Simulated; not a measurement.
# Sampling-converged (+1/0) level of the nitrogen vacancy in β-Si₃N₄ from two single-k-point runs

## What is wanted

β-Si₃N₄ is the main phase of silicon nitride ceramics used as insulating substrates in power modules. The (+1/0) level of a nitrogen vacancy is the Fermi energy at which the vacancy changes from positive to neutral, so it helps to decide whether the defect stores charge. In a periodic supercell the vacancy overlaps with its own images, and the computed level depends on the wave vector k. This memo asks what level a converged k mesh would give, judged from two cheap runs, and how much of the zone-centre error comes from one image.

The inputs are computed values, except for the assumed mass, the counts taken from the cell and the constant. The starting structure of Si₃N₄ came from the Materials Project.

| quantity | symbol | value | unit | origin |
| --- | --- | --- | --- | --- |
| level above the valence edge, zone centre alone | $\varepsilon_\Gamma$ | 1.811 | eV | computed [1] |
| level above the valence edge, one point (¼, ¼, ¼) in units of the supercell's reciprocal vectors | $\varepsilon_Q$ | 1.643 | eV | computed [1] |
| band gap | $E_g$ | 4.186 | eV | computed [1] |
| mass that sets the decay of the defect state | $m^*$ | 1 | m₀ | assumed: free-electron mass |
| number of nearest images | $N_1$ | 2 | – | from the table |
| sum of the phases over them | $C_1$ | 0 | – | from the table |

[1] Computed: unnamed code, plane-wave PAW DFT, PBEsol; total energies of defect supercells, corrected by the Ewald point-charge term and potential alignment at far atoms.

Constants: $\hbar^2/2m_0$ = 3.81 eV Å².

Each charge state keeps one relaxed structure in all runs, so only the sampling changes. The moments below were imposed.

The charge states (cell of 125 atoms), each on the structure used for its energy: total moment, finite-size correction, largest shift of an atom from the unrelaxed defect cell, the five atoms nearest to the defect's centre (computed: unnamed code, plane-wave PAW DFT, PBEsol; total energies of defect supercells, corrected by the Ewald point-charge term and potential alignment at far atoms):

| charge | moment (μB) | correction (eV) | largest shift (Å) | nearest atoms (Å) |
| --- | --- | --- | --- | --- |
| +1 | 0 | 0.134 | 0.0818 | Si 1.73, Si 1.73, Si 1.82, N 2.76, N 2.78 |
| 0 | 1.00 | 0 | 0.218 | Si 1.56, Si 1.61, Si 1.78, N 2.63, N 2.71 |

## The model

**Sampling.** Let $\varepsilon(\mathbf k)$ be the level from a run with the single point $\mathbf k=\sum_i x_i\mathbf b_i$, where $\mathbf b_i$ are the supercell's reciprocal vectors. It is periodic in each $x_i$, and time reversal makes it even in $\mathbf k$. Its Fourier series is therefore

$$\varepsilon(\mathbf k)=\varepsilon_\infty+\sum_{\mathbf R\neq0}t(\mathbf R)\cos(\mathbf k\cdot\mathbf R),\qquad \mathbf k\cdot\mathbf R=2\pi\sum_i n_ix_i .$$

Averaging over the zone removes every term with $\mathbf R\neq0$, because

$$\int_0^1 e^{2\pi i n x}\,dx=0\quad\text{for integer } n\neq0 .$$

The average is $\varepsilon_\infty$. Identifying it with the result of a converged mesh neglects the small change of the self-consistent density between samplings.

At the zone centre all phases are one. At (¼, ¼, ¼) they are $\cos[\pi(n_1+n_2+n_3)/2]$. With $t(\mathbf R)=t_1w(\mathbf R)$,

$$\varepsilon_\Gamma-\varepsilon_\infty=t_1\sum w,\qquad \varepsilon_Q-\varepsilon_\infty=t_1\sum w\cos .$$

Division eliminates $t_1$:

$$\rho=\frac{\sum w\cos}{\sum w},\qquad \varepsilon_\infty=\frac{\varepsilon_Q-\rho\,\varepsilon_\Gamma}{1-\rho}.$$

**Weights.** Outside the defect's short-range potential, a state at distance $\Delta$ from a single isotropic band edge obeys

$$-\frac{\hbar^2}{2m^*}\nabla^2\psi=-\Delta\,\psi .$$

For a spherical state, $u=r\psi$ satisfies $u''=\kappa^2u$ with $\kappa=\sqrt{2m^*\Delta}/\hbar$, so $\psi\propto e^{-\kappa r}/r$. The coupling to an image follows this tail at the image's site. Dropping the slowly varying $1/r$, which would lower the second shell's weight by about a third, gives

$$w(\mathbf R)=e^{-\kappa(|\mathbf R|-|\mathbf R_1|)} .$$

This takes all couplings to have one sign and to depend on distance alone.

## The working

Shells of supercell translations R = n₁a₁ + n₂a₂ + n₃a₃: length, number, and the sum of cos[π(n₁ + n₂ + n₃)/2] over the shell (from the cell):

| ∣R∣ (Å) | N | Σ cos |
| --- | --- | --- |
| 8.731 | 2 | 0 |
| 13.21 | 6 | −2 |

The two nearest images lie along the c axis, at $\pm\mathbf a_3$. The other six lie in the basal plane.

**Nearest shell alone.** The phases vanish:

$$\rho_1=\frac{C_1}{N_1}=\frac02=0,\qquad \varepsilon_\infty^{(1)}=\frac{1.643-0\times1.811}{1-0}=1.643\ \text{eV}.$$

The zone-centre run drops out, and the estimate is simply the (¼, ¼, ¼) run.

**Both shells.** The conduction edge is $4.186-1.643=2.543$ eV away, so the valence edge is nearer and $\Delta=\varepsilon_Q=1.643$ eV. Then

$$\kappa=\sqrt{\frac{1\times1.643\ \text{eV}}{3.81\ \text{eV Å}^2}}=0.657\ \text{Å}^{-1}.$$

The shells differ in length by about 4.5 Å, and the sums over the table are

$$\sum w=2+6\,e^{-0.657\,(13.21-8.731)}=2.316,$$

$$\sum w\cos=0-2\,e^{-0.657\,(13.21-8.731)}=-0.1054 .$$

Hence

$$\rho=\frac{-0.1054}{2.316}=-0.0455,$$

$$\varepsilon_\infty=\frac{1.643+0.0455\times1.811}{1+0.0455}=1.650\ \text{eV}.$$

The zone-centre error and the coefficient of one nearest image are

$$\varepsilon_\Gamma-\varepsilon_\infty=1.811-1.650=0.161\ \text{eV},$$

$$t_1=\frac{1000\times0.161}{2.316}=69.5\ \text{meV}.$$

## Check against a dense mesh

The reference is a separate run at the same level of theory, converged in k but not in cell size.

| quantity | estimate | reference | unit | estimate less reference |
| --- | --- | --- | --- | --- |
| level against the run on a 4×4×4 mesh: all listed shells | 1.650 | 1.639 (a) | eV | +0.011 |
| the same, nearest shell alone | 1.643 | 1.639 (a) | eV | +0.0040 |
| the single point (¼, ¼, ¼) as it stands | 1.643 | 1.639 (a) | eV | +0.0040 |

(a) Full calculation, as in [1].

The last two lines are one test, since $\rho_1=0$. The second shell makes the estimate worse, and the other meshes show why.

Parts of the level that also change with the sampling, and the other meshes of the series (on an n×n×n mesh only translations with all n_i multiples of n remain): valence edge on the cell's scale, correction of the lower charge less that of the upper one, level (computed: unnamed code, plane-wave PAW DFT, PBEsol; total energies of defect supercells, corrected by the Ewald point-charge term and potential alignment at far atoms):

| k-points | E_v (eV) | correction (eV) | level (eV) |
| --- | --- | --- | --- |
| zone centre | 8.1421 | −0.134 | 1.811 |
| (¼, ¼, ¼) | 8.1216 | −0.134 | 1.643 |
| 2×2×2 through the zone centre | 8.1222 | −0.134 | 1.636 |
| 2×2×2 shifted by half a step | 8.1215 | −0.134 | 1.643 |
| 3×3×3 through the zone centre | 8.1219 | −0.134 | 1.639 |

An $n\times n\times n$ mesh through the zone centre keeps only translations whose $n_i$ are all multiples of $n$. The shifted 2×2×2 mesh keeps the all-even ones, with the sign $(-1)^{(n_1+n_2+n_3)/2}$. The single point (¼, ¼, ¼) also keeps translations that are not all even; the shortest are the in-plane pair $\pm(\mathbf a_1+\mathbf a_2)$, with phase −1.

- **In-plane pair.** The model says this pair lowers the (¼, ¼, ¼) level by $1.650-1.643=0.007$ eV. The single point and the shifted mesh agree to about 1 meV, so, unless longer translations cancel it, the pair contributes almost nothing. The model corrects for a coupling that is not there, which accounts for 7 of its 11 meV miss.
- **Second image along c.** The two 2×2×2 meshes differ by $1.643-1.636=0.007$ eV, of which the valence edge supplies only a tenth. The shortest translation they treat with opposite signs is $2\mathbf a_3$. If longer translations are negligible, half the difference, 3 to 4 meV, is the amount by which this pair raises the (¼, ¼, ¼) level, and it matches the remaining miss. Its coefficient is negative, about −2 meV per image.

## Answer and doubt

**Level.** The converged level is 1.64 eV above the valence edge. The two runs alone give 1.643 to 1.650 eV, and the better choice is the (¼, ¼, ¼) run without correction.

**One image.** The distance-only model gives 69.5 meV per nearest image. If the other in-plane pairs are as weak as the one tested, the two images along c carry nearly the whole error, and each contributes 0.08 to 0.09 eV. This is an effective coefficient of a total-energy difference, not the hopping integral of one orbital. It includes a host part of opposite sign: the valence edge of the zone-centre run lies about 0.02 eV higher than at (¼, ¼, ¼), which lowers the level.

**Level of theory.** The sampling doubt is a few meV. PBEsol understates the gap and spreads defect states too widely, so the position in the real crystal may differ by several tenths of an eV or more.

## What would do better

A run at (0, 0, ¼) would settle the share of the in-plane images: the phase of $\pm\mathbf a_3$ vanishes there, while all in-plane phases stay at one. For the level itself, the useful next steps are a hybrid functional with structures relaxed at that level, and a larger cell, lengthened first along c.

## What the result says of β-Si₃N₄

The coefficients do not follow one isotropic decay. A heavier mass would suppress the in-plane coefficient, but it would also suppress that of $2\mathbf a_3$, which is already larger in size than the model allows. This need not mean that the state itself reaches farther along c: the small $2\mathbf a_3$ term may also be a second-order effect of the strong coupling to the nearest image.

The signs do not reveal the origin of the state. If it were built from host waves with the same phase in every crystal repeat, its level would be lowest at the zone centre for a state drawn down from the conduction band, and highest there for one pushed up from the valence band. Measuring $\Delta$ from the valence edge sets only the decay length in the model; it does not show that the state comes from that band. Here the zone centre lies high, yet the coefficient of $2\mathbf a_3$, as inferred above, is negative, and direct coupling in either simple picture would give both images along c the same sign. These runs do not separate the host waves that make up the state, so they give no cause for the signs and do not predict whether the zone-centre level of a cell longer along c would lie too high or too low.

Measured cost of this study's runs, whether or not they are used above:

| run | level | formula | atoms | charge | k-mesh | cutoff | hardware | runs | wall time |
| --- | --- | --- | --- | --- | --- | --- | --- | --- | --- |
| cell relaxation | PBEsol | Si3N4 | 14 | 0 | 4×4×10 | 420 eV | 32 threads of Arm Neoverse V2, shared host | 1 | 5.7 s |
| DFPT phonons | PBEsol | Si3N4 | 14 | 0 | 4×4×8 | 420 eV | 32 threads of Arm Neoverse V2, overloaded host | 1 | 53 s |
| relaxation of atoms | PBEsol | Si3N4 | 126 | 0 | 1×1×1 | 420 eV | 1 × NVIDIA GB200 (shared by up to 2 runs) with 32 threads of Arm Neoverse V2, shared host | 2 | 3 to 5.3 s each |
| SCF | PBEsol | Si3N4 | 14 | 0 | 4×4×9 | 420 eV | 32 threads of Arm Neoverse V2, shared host | 1 | 0.87 s |
| SCF | PBEsol | Si3N4 | 126 | 0 | 1×1×1 | 420 eV | 1 × NVIDIA GB200 (shared by up to 2 runs) with 32 threads of Arm Neoverse V2, shared host | 2 | 1.4 to 1.7 s each |
| relaxation of atoms | PBEsol, spin-polarised | Si54N71 | 125 | 0 | 1×1×1 | 420 eV | 1 × NVIDIA GB200 (shared by up to 2 runs) with 32 threads of Arm Neoverse V2, shared host | 1 | 18 s |
| relaxation of atoms | PBEsol | Si54N71 | 125 | +1 | 1×1×1 | 420 eV | 1 × NVIDIA GB200 (shared by up to 2 runs) with 32 threads of Arm Neoverse V2, shared host | 1 | 8.8 s |
| relaxation of atoms | PBEsol | Si3N4 | 42 | 0 | 1×1×3 | 420 eV | 1 × NVIDIA GB200 (shared by up to 2 runs) with 32 threads of Arm Neoverse V2, shared host | 1 | 2.4 s |
| SCF, from a saved state | PBEsol, spin-polarised | Si54N71 | 125 | 0 | 1×1×1 to 4×4×4 | 420 eV | 1 × NVIDIA GB200 (shared by up to 2 runs) with 32 threads of Arm Neoverse V2, shared host | 6 | 2.2 to 16 s each |
| SCF, from a saved state | PBEsol | Si54N71 | 125 | +1 | 1×1×1 to 4×4×4 | 420 eV | 1 × NVIDIA GB200 (shared by up to 2 runs) with 32 threads of Arm Neoverse V2, shared host | 6 | 1.6 to 9.4 s each |
| SCF and bands | PBEsol | Si3N4 | 42 | 0 | 1×1×3 to 4×4×12 | 420 eV | 1 × NVIDIA GB200 (shared by up to 2 runs) with 32 threads of Arm Neoverse V2, shared host | 6 | 6.8 to 20 s each |
| place-levels (post-processing) | PBEsol | Si54N71 | 125 | 0 | – | – | 32 threads of Arm Neoverse V2, shared host | 6 | 0.22 to 0.3 s each |
| relaxation of atoms | PBEsol | N | 2 | 0 | 1×1×1 | 420 eV | 2 threads of Arm Neoverse V2, shared host | 1 | 9.5 s |

Each time is that of one step. Some steps read the files of earlier runs, which need not all be listed here.
